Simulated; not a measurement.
## ZrO2 (Cubic zirconia, Fm-3m): free strain along [111] against strain, fitted and tested on a withheld row

The database entry behind the starting cell differs from later determinations by our own check (about 0.5 % short), so it need not match the best structure at ambient conditions.

System: ZrO2 (Cubic zirconia, Fm-3m), 2 O and 1 Zr in the cell. From the study “ZrO2 (Cubic zirconia, Fm-3m) under biaxial strain in the (111) plane”.

Method: DFT LDA, scalar-relativistic, plane waves, PAW; PAW set soft_1. Settings shared by all rows: cutoff 420 eV, 8×8×8 k-mesh. The PAW files were made for PBE; the program adapts parts of them to the functional of the run, but their partial waves stay those of PBE, an approximation that was not tested in this session. Only the zone centre was solved, so an instability at another wavevector cannot show here.

Stress is positive in compression; energies are extrapolated to zero smearing, and E0 is that at rest; the axis is the normal of the plane; the edges not held and the atoms are relaxed in each cell.

Computed values, one withheld:

```csv
strain (%),free strain along [111] (%)
-4,5.226
-3,?
-2,2.501
-1,1.227
0,0.000
1,-1.189
2,-2.338
3,-3.448
4,-4.520
```

Choose a law, fit it, and give the withheld free strain along [111] (strain = -3 %).

**Law.** A free edge answers a strain in proportion at first, so a cubic holds the ratio and its change. In symbols, y = c0 + c1 x + c2 x² + c3 x³, both in %, with free strain along [111] in %.

**Fit.** Least squares on 8 rows gives c0 = -0.0042144, c1 = -1.2076, c2 = 0.022229 and c3 = -6.7278e-4.

```csv
strain (%),computed,fit,computed − fit
-4,5.226,5.2249,0.0011
-2,2.501,2.5053,-0.0043
-1,1.227,1.2263,0.0007
0,0.000,-0.0042,0.0042
1,-1.189,-1.1903,0.0013
2,-2.338,-2.3359,-0.0021
3,-3.448,-3.4451,-0.0029
4,-4.520,-4.5220,0.0020
```

At zero strain the ratio is −c1 = 1.21, the biaxial relaxation ratio of this plane.

**Prediction.** At strain = -3 % the law predicts 3.8368 %. The computed value is 3.828 %, 0.0088 below the prediction (0.2 % of it). The row lies between fitted rows, so this is an interpolation. The miss is 3.3 times the rms residual of the fit, 0.0027.

Measured cost of this study's runs, whether or not they are used above (LDA, ZrO2, 3 atoms, k-mesh 8×8×8, cutoff 420 eV), all on 4 threads of Intel Xeon at 2.50GHz (Skylake/Cascade Lake), shared host:

| run | runs | wall time |
| --- | --- | --- |
| cell relaxation | 10 | 4.2 to 20 s each |
| DFPT phonons | 9 | 23 to 58 s each |

[Logs are printed without paths, hosts, clocks, repeated set-up lines and the standing remarks that a program may print on its own settings, such as how far it seeks lower states.]

[Hosts, paths, dates, database ids (printed as entryN), source tags and the programs' standing remarks are cut or masked in the printed files.]
